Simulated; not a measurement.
**Where O_F puts its levels in the gap of LaOF (R-3m)**

Wanted: the transition levels of a antisite in LaOF (R-3m), from a cell of 36 host atoms with 1 F taken out and 1 O put in.

Method: place-levels on r2SCAN runs: charge-transition levels and formation energies with image-charge correction and potential alignment at the atomic sites.

## (1) The starting structure

The cell holds 36 atoms: 12 La, 13 O and 11 F. Cell: a = 8.097 Å, b = 12.145 Å, c = 7.135 Å, α = 73.5°, β = 73.5°, γ = 60.0°. It derives from LaOF (space group R-3m). Nearest the centre at fractional (0.565, 0.376, 0.612): O29 at 0.00 Å, La8 at 2.58 Å, La2 at 2.58 Å, La20 at 2.58 Å, La25 at 2.60 Å, F6 at 2.78 Å, F12 at 2.78 Å, F24 at 2.78 Å.

Screening for the image-charge correction: ε∞ = (3.76, 3.76, 3.45), ε0 = (16.54, 16.54, 14.88), computed on the host (DFPT, PBEsol).

The cell's shortest repeat is 7.1 Å.

## (2) The runs of each charge state

Levels follow from differences of total energies between charge states, each relaxed by itself.

Each atom starts 0.05 Å or so off its site in a random direction. Forces are taken at the zone centre alone. The cell holds 1 electron more than the neutral one, with a uniform background that keeps it neutral on the whole.

One state's input; the others differ in charge, spin, start and seed, and in occupations where the table says so.

File qm1.relax/input.yaml:

```yaml
crystal:
  lattice:
    - [-4.04841363, 7.0120581, 0.0]
    - [-12.14524089, 0.0, 0.0]
    - [-2.02420682, 1.16867635, 6.74168289]
  atoms:
    - { symbol: La, position: [0.12907696, 0.08605131, 0.22553823] }
    - { symbol: La, position: [0.37092304, 0.24728203, 0.77446177] }
    - { symbol: O, position: [0.18860874, 0.12573916, 0.86834757] }
    - { symbol: O, position: [0.31139126, 0.20759417, 0.13165243] }
    - { symbol: F, position: [0.06468558, 0.04312372, 0.61188652] }
    - { symbol: F, position: [0.43531442, 0.29020961, 0.38811348] }
    - { symbol: La, position: [0.12907696, 0.41938464, 0.22553823] }
    - { symbol: La, position: [0.37092304, 0.58061536, 0.77446177] }
    - { symbol: O, position: [0.18860874, 0.45907249, 0.86834757] }
    - { symbol: O, position: [0.31139126, 0.54092751, 0.13165243] }
    - { symbol: F, position: [0.06468558, 0.37645705, 0.61188652] }
    - { symbol: F, position: [0.43531442, 0.62354295, 0.38811348] }
    - { symbol: La, position: [0.12907696, 0.75271797, 0.22553823] }
    - { symbol: La, position: [0.37092304, 0.91394869, 0.77446177] }
    - { symbol: O, position: [0.18860874, 0.79240583, 0.86834757] }
    - { symbol: O, position: [0.31139126, 0.87426084, 0.13165243] }
    - { symbol: F, position: [0.06468558, 0.70979039, 0.61188652] }
    - { symbol: F, position: [0.43531442, 0.95687628, 0.38811348] }
    - { symbol: La, position: [0.62907696, 0.08605131, 0.22553823] }
    - { symbol: La, position: [0.87092304, 0.24728203, 0.77446177] }
    - { symbol: O, position: [0.68860874, 0.12573916, 0.86834757] }
    - { symbol: O, position: [0.81139126, 0.20759417, 0.13165243] }
    - { symbol: F, position: [0.56468558, 0.04312372, 0.61188652] }
    - { symbol: F, position: [0.93531442, 0.29020961, 0.38811348] }
    - { symbol: La, position: [0.62907696, 0.41938464, 0.22553823] }
    - { symbol: La, position: [0.87092304, 0.58061536, 0.77446177] }
    - { symbol: O, position: [0.68860874, 0.45907249, 0.86834757] }
    - { symbol: O, position: [0.81139126, 0.54092751, 0.13165243] }
    - { symbol: O, position: [0.56468558, 0.37645705, 0.61188652] }
    - { symbol: F, position: [0.93531442, 0.62354295, 0.38811348] }
    - { symbol: La, position: [0.62907696, 0.75271797, 0.22553823] }
    - { symbol: La, position: [0.87092304, 0.91394869, 0.77446177] }
    - { symbol: O, position: [0.68860874, 0.79240583, 0.86834757] }
    - { symbol: O, position: [0.81139126, 0.87426084, 0.13165243] }
    - { symbol: F, position: [0.56468558, 0.70979039, 0.61188652] }
    - { symbol: F, position: [0.93531442, 0.95687628, 0.38811348] }
  host:
    repeats: [2, 3, 1]
    atoms:
      - { symbol: La, position: [0.25815392, 0.25815392, 0.22553823] }
      - { symbol: La, position: [0.74184608, 0.74184608, 0.77446177] }
      - { symbol: O, position: [0.37721748, 0.37721748, 0.86834757] }
      - { symbol: O, position: [0.62278252, 0.62278252, 0.13165243] }
      - { symbol: F, position: [0.12937116, 0.12937116, 0.61188652] }
      - { symbol: F, position: [0.87062884, 0.87062884, 0.38811348] }
total_charge: -1
basis:
  ecutwfc: 500
  xc_grid: 2
hamiltonian:
  xc: r2scan
kpoints:
  mp_grid: { grid: [1, 1, 1] }
scf:
  occupations: { method: fixed }
  max_iter: 80
output:
  forces: true
  charged_corrections:
    epsilon: [3.76, 3.76, 3.45]
    static_epsilon: [16.54, 16.54, 14.88]
    defect_position: [0.564671, 0.376447, 0.611976]
relax:
  f_tol: 0.03
  max_steps: 80
  random_displacement: { amplitude: 0.05, seed: 7149 }
checkpoint:
  write: "../qm1.relax.run"
  compress: false
  write_wavefunctions: true
  write_every: 100000
```

Run with:

```bash
dft run input.yaml --threads 2 --pin off --max-ram 3768MiB --backend cpu --events-out ev --progress --plain --runs-dir out
```

Defect states can disperse in a cell of this size, so the energy is taken again at a 2×2×2 shifted mesh, on the relaxed structure.

The run of this state that the levels use, under r2SCAN:

File qm1.point/input.yaml:

```yaml
crystal:
  checkpoint: "../qm1.relax.run"
  host: checkpoint
total_charge: -1
basis:
  ecutwfc: 500
  xc_grid: 2
hamiltonian:
  xc: r2scan
kpoints:
  mp_grid: { grid: [2, 2, 2], shift: [0.5, 0.5, 0.5] }
scf:
  occupations: { method: fermi_dirac, width: 0.01 }
  max_iter: 80
output:
  forces: true
  eigenvalues: true
  charged_corrections:
    epsilon: [3.76, 3.76, 3.45]
    static_epsilon: [16.54, 16.54, 14.88]
    defect_position: [0.564671, 0.376447, 0.611976]
  eigenstates: { localisation: true }
  populations: true
  band_densities: [{ bands: [v1, v1] }, { bands: [c1, c1] }]
  write_density: true
  write_potential: true
  volumetric_format: npy
checkpoint:
  read: "../qm1.relax.run"
  write: "../qm1.point.run"
  compress: false
  write_wavefunctions: false
  write_every: 100000
```

Relaxations under r2SCAN at the zone centre alone; times on 2 threads of Arm Neoverse V2, shared host:

| charge | moment (μB) | occupations | outcome | steps | largest displacement against the far atoms (Å) | time |
| --- | --- | --- | --- | --- | --- | --- |
| −1 | 0 | fixed | converged | 8 | 0.16 | 76 s |
| 0 | 1 | fixed | converged | 8 | 0.17 | 4.1 min |

Single points under r2SCAN at a 2×2×2 shifted mesh; times on 2 threads of Arm Neoverse V2, shared host:

| charge | moment (μB) | occupations | outcome | time |
| --- | --- | --- | --- | --- |
| −1 | 0 | fermi-dirac | converged | 1.9 min |
| 0 | 1 | fermi-dirac | converged | 5 min |

Distances (Å) from O29 to the nearest atoms after relaxation with r2SCAN:

| charge | moment (μB) | 1. | 2. | 3. | 4. | 5. | 6. |
| --- | --- | --- | --- | --- | --- | --- | --- |
| −1 | 0 | La 2.44 | La 2.44 | La 2.46 | La 2.50 | F 2.87 | F 2.87 |
| 0 | 1 | La 2.51 | La 2.52 | La 2.60 | La 2.66 | O 2.67 | F 2.80 |

## (3) Levels against the band edges, r2SCAN

A charged cell interacts with its images and the background, and its potential has another zero than the host's. place-levels removes the first by a point-charge model, screened by the static dielectric constant since the ions have relaxed around the charge, and the second by comparing potentials at atoms far from the defect.

The host is a run of the defect-free crystal in the same cutoffs, grids and k-points, so that basis and sampling errors cancel in part in the differences. The host is run in a cell of 6 atoms on a matching mesh. Its band edges are searched through the zone by a band path, so the gap is smaller than, or equal to, that on the mesh. Chemical potentials are energies per atom of F (F2 molecule) and O (O2 molecule), run with the same functional and cutoff.

File levels.point.yaml:

```yaml
host:
  run: host.point.run
states: [qm1.point.run, q0_M1.point.run]
geometry_from:
  qm1.point.run: qm1.relax.run
  q0_M1.point.run: q0_M1.relax.run
  host.point.run: host.relax.run
chemical_potentials:
  F:
    energy: -806.855705
    dataset: <sha256 of the dataset>
  O:
    energy: -565.983079
    dataset: "<sha256 of the dataset>"
```

Run with:

```bash
dft place-levels levels.point.yaml -- --threads 2 --pin off --max-ram 3768MiB
```

Log:

```text
(0/-1) 0.134 eV above the valence edge, 4.529 eV under the conduction edge
formation energy of charge 0: +4.072 eV with the Fermi level at the valence edge
formation energy of charge -1: +4.207 eV with the Fermi level at the valence edge
  edges by r2scan, gap 4.663 eV; the host is sampled to repeats of 18.30 Å
  the defect's cells are sampled to repeats of 18.30 Å, like sampling
  charge 0: +0.000 eV for its dipole among its images, +0.000 omitted
  charge -1: -91546.7844 eV with its correction of +0.098 eV, at epsilon [16.54, 16.54, 14.88], aligned at sites: +0.0513 eV, mean over 25 atomic sites at or beyond 3.57 Å from the host's site at [0.5641, 0.3766, 0.6114] by the defect at [0.5647, 0.3764, [...]
  of states[1] (q0_M1.point.run): its displacements don't fall off away from the defect: farther atoms stand 0.014 Å off the host's places. [...]
  of states[0] (qm1.point.run): how wide its charge is, is not read beside other atoms or cores, and a band state would take no correction. [...]
```

Run time: 0.11 s. Hardware: 2 threads of Arm Neoverse V2, shared host.

Levels between the charges placed, in eV above the valence top:

|  | gap (eV) | (0/−1) |
| --- | --- | --- |
| r2SCAN | 4.66 | 0.13 |

Corrections by state:

| charge | moment (μB) | image terms and alignment (eV) | band filling (eV) | ε used | over the lowest of its charge, as the program ranks them, band filling apart (eV) |
| --- | --- | --- | --- | --- | --- |
| 0 | 1.0 | 0.000 | - | - | 0.000 |
| −1 | 0.0 | 0.098 | - | principal values (14.88, 16.54, 16.54) | 0.000 |

From the program's caveats on the states, each cut to its opening words:

- charge 0 (1 μB): its displacements don't fall off away from the defect: farther atoms stand 0.014 Å off the host's places
- charge 0 (1 μB): flagged: stability check not made
- charge −1: how wide its charge is, is not read beside other atoms or cores, and a band state would take no correction
- charge −1: its displacements don't fall off away from the defect: farther atoms stand 0.034 Å off the host's places

Chemical potentials of the elements' reference phases, run alike. Formation energy by charge state (elemental references; gap 4.66 eV):

| charge | at valence top (eV) | at conduction bottom (eV) | correction included (eV) |
| --- | --- | --- | --- |
| 0 | 4.07 | 4.07 | 0.00 |
| −1 | 4.21 | -0.46 | 0.10 |

| Fermi level (eV) | lowest formation energy (eV) |
| --- | --- |
| 0.00 | 4.07 |
| 0.42 | 3.78 |
| 0.85 | 3.36 |
| 1.27 | 2.94 |
| 1.69 | 2.51 |
| 2.12 | 2.09 |
| 2.55 | 1.66 |
| 2.97 | 1.24 |
| 3.39 | 0.81 |
| 3.82 | 0.39 |
| 4.24 | -0.03 |
| 4.66 | -0.46 |

The lowest state changes at 0.13 eV (0/−1) above the valence top. The formation energy turns negative for some Fermi levels (elemental references), which would push the Fermi level away from there.

## (4) The same at the relaxations' own k-points

The relaxations' own energies give the levels at their sampling, for comparison.

levels.relax_mesh.yaml is levels.point.yaml with these lines changed:

```diff
-  run: host.point.run
-states: [qm1.point.run, q0_M1.point.run]
-geometry_from:
-  qm1.point.run: qm1.relax.run
-  q0_M1.point.run: q0_M1.relax.run
-  host.point.run: host.relax.run
+  run: host.relax.run
+states: [qm1.relax.run, q0_M1.relax.run]
```

Run with:

```bash
dft place-levels levels.relax_mesh.yaml -- --threads 2 --pin off --max-ram 3768MiB
```

Log:

```text
(0/-1) 0.230 eV above the valence edge, 4.414 eV under the conduction edge
formation energy of charge 0: +3.948 eV with the Fermi level at the valence edge
formation energy of charge -1: +4.178 eV with the Fermi level at the valence edge
  edges by r2scan, gap 4.643 eV; the host is sampled to repeats of 7.14 Å
[... the lines on each state left out ...]
```

Run time: 0.06 s. Hardware: 2 threads of Arm Neoverse V2, shared host.

Levels between neighbouring charges, in eV above the valence top:

|  | gap (eV) | (0/−1) |
| --- | --- | --- |
| the zone centre alone | 4.64 | 0.23 |
| a 2×2×2 shifted mesh | 4.66 | 0.13 |

Going from the zone centre alone to a 2×2×2 shifted mesh moves the levels that carry no band-filling term by up to 0.10 eV and formation energies against the elements by up to 0.12 eV.

## (5) What a wrong or other choice does

A choice is tested by changing it alone.

levels.try0.yaml is levels.point.yaml with these lines changed:

```diff
+epsilon: 4.86
+static_epsilon: 21.24
```

Run with:

```bash
dft place-levels levels.try0.yaml -- --threads 2 --pin off --max-ram 3768MiB
```

Log:

```text
(0/-1) 0.109 eV above the valence edge, 4.554 eV under the conduction edge
formation energy of charge 0: +4.072 eV with the Fermi level at the valence edge
formation energy of charge -1: +4.181 eV with the Fermi level at the valence edge
  edges by r2scan, gap 4.663 eV; the host is sampled to repeats of 18.30 Å
[... the lines on each state left out ...]
```

It took 0.11 s on 2 threads of Arm Neoverse V2, shared host.

The change: single dielectric constants in place of the tensors, a third over their means.

Levels in eV above the valence top; the changed ones are not the defect's:

|  | gap (eV) | (0/−1) |
| --- | --- | --- |
| changed | 4.66 | 0.11 |
| as set up | 4.66 | 0.13 |

The largest shift is 0.03 eV.

## (6) Outcome

```
gap of the host                                                             : 4.66 eV (r2SCAN)
level (0/minus 1)                                                           : 0.13 eV above the valence top
lowest of the charges placed, just above the valence top (0.02 eV)          : 0
lowest of the charges placed, just below the conduction bottom (0.02 eV)    : −1
lowest formation energy at mid-gap of the charges run, elemental references : 1.88 eV
```

In words: Of the charges placed (−1 and 0), the lowest changes at 0.13 eV (0/−1) above the valence top, in a gap of 4.66 eV. (0/−1) lies 0.13 eV from a band edge, less than the doubt on such levels. Charges above 0 and below −1 were not placed, so these runs say nothing of levels that involve them. States placed: 0 at 1 μB; −1 at 0 μB. Other spin states or structures, where not listed, weren't placed. Going from the zone centre alone to a 2×2×2 shifted mesh moves the levels that carry no band-filling term by up to 0.10 eV and formation energies against the elements by up to 0.12 eV. Limits: the images are only 7.1 Å apart; r2SCAN makes the gap too small and tends to spread out bound carriers; where a gas molecule sets a chemical potential or the host's formation energy, its binding is uncorrected; spin–orbit coupling, which can matter with heavy atoms, is left out; force components of up to 0.23 eV/Å remain in a run at the final settings.

[Logs are printed without paths, hosts, clocks, repeated set-up lines and the standing remarks that a program may print on its own settings, such as how far it seeks lower states.]

[Hosts, paths, dates, database ids (printed as entryN), source tags and the programs' standing remarks are cut or masked in the printed files.]

[Where a table of states has a column of steps, it counts the stored structures, which are thinned; the runs took as many ionic steps or more.]

[A defect's name tells the site on which it was built; relaxed atoms can leave that site.]

[For some hosts the program warned that the k-mesh of the response run may be too coarse for force constants and the static dielectric constant; such warnings are not shown here.]
